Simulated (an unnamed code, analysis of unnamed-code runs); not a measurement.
# electron on Nb: energy with the carrier kept on the first site against fraction of the hop, fitted and tested on a withheld row

System: electron on Nb, 16 Nb, 16 In and 64 O in the cell. Cell as run: a = 9.699, b = 11.593, c = 10.287 Å, angles 90.0, 91.0, 90.0°, 96 atoms. From the study “NbInO4 (P2/c): a line between two Nb sites for an added electron”.

Method: energies of the points on the straight line between the two relaxed structures, PBEsol+U (Nb d 5.0 eV); PAW set soft_1 (analysis of the unnamed code runs 0.2.0). Settings shared by all rows: cutoff 420 eV, 1×1×1 k-mesh, smearing width 0.01 eV. The cell carries charge −1 in a uniform background. A straight line need not be the lowest path, so the true barrier at this U can be lower, or higher if the ends can still break their symmetry. Keep in mind: sampling at the zone centre alone can move energies of charged and open-shell states by tenths of an eV or more in cells of this size; gap and trapping depend on the U chosen (Nb d 5.0 eV); spin–orbit coupling, which can matter with heavy atoms, is left out.

Atoms on the straight line between the two relaxed structures; the second site's minimum lies at 0.000 eV.

Computed values, one withheld:

```
fraction of the hop  energy with the carrier kept on the first site (eV)
                  0                                               0.0000
              0.125                                               0.0146
               0.25                                               0.0583
              0.375                                                    ?
                0.5                                               0.2310
              0.625                                               0.3582
```

Fit the rows given and predict the energy with the carrier kept on the first site at fraction of the hop = 0.375.

**Law.** A carrier kept on its first site sees a nearly harmonic surface as the atoms move towards the structure of the second site, so its energy rises as λ x² from the minimum, with a cubic term for anharmonicity. In symbols, E = c2 x² + c3 x³, with energy with the carrier kept on the first site in eV.

**Fit.** Least squares on 4 rows gives c2 = 0.948017 and c3 = -0.049347.

```
fraction of the hop  computed      fit  computed − fit
              0.125    0.0146  0.01472        -0.00012
               0.25    0.0583  0.05848        -0.00018
                0.5    0.2310  0.23084         0.00016
              0.625    0.3582  0.35827        -0.00007
```

Carried on to x = 1 the fit gives c2 + c3 = 0.899 eV, an estimate of the reorganisation energy beyond the rows computed; at x = 1/2 it gives 0.231 eV.

**Prediction.** At fraction of the hop = 0.375 the law predicts 0.13071 eV. The computed value is 0.1307 eV, within one unit of its last digit of the prediction. The row lies between fitted rows, so this is an interpolation. The miss is of the size of the rounding of the printed values.

Measured cost of this study's runs, whether or not they are used above (unnamed code, NbInO4, 96 atoms, k-mesh 1×1×1, cutoff 420 eV), all on 1 × NVIDIA GB200 (shared by up to 2 runs) with 32 threads of Arm Neoverse V2, shared host:

| run | level | charge | runs | wall time |
| --- | --- | --- | --- | --- |
| relaxation of atoms | PBEsol+U | 0 | 1 | 4.1 s |
| relaxation of atoms | PBEsol+U, spin-polarised | -1 | 2 | 8.6 to 9 s each |
| SCF, from a saved state | PBEsol+U, spin-polarised | -1 | 10 | 2.8 to 3.4 s each |
| SCF | PBEsol+U, spin-polarised | -1 | 1 | 3 s |

Each time is that of one step. Some steps read the files of earlier runs, which need not all be listed here.

[Logs are printed without paths, hosts, clocks, repeated set-up lines and the standing remarks that a program may print on its own settings, such as how far it seeks lower states.]

[Hosts, paths, dates, database ids (printed as entryN), source tags and the programs' standing remarks are cut or masked in the printed files.]
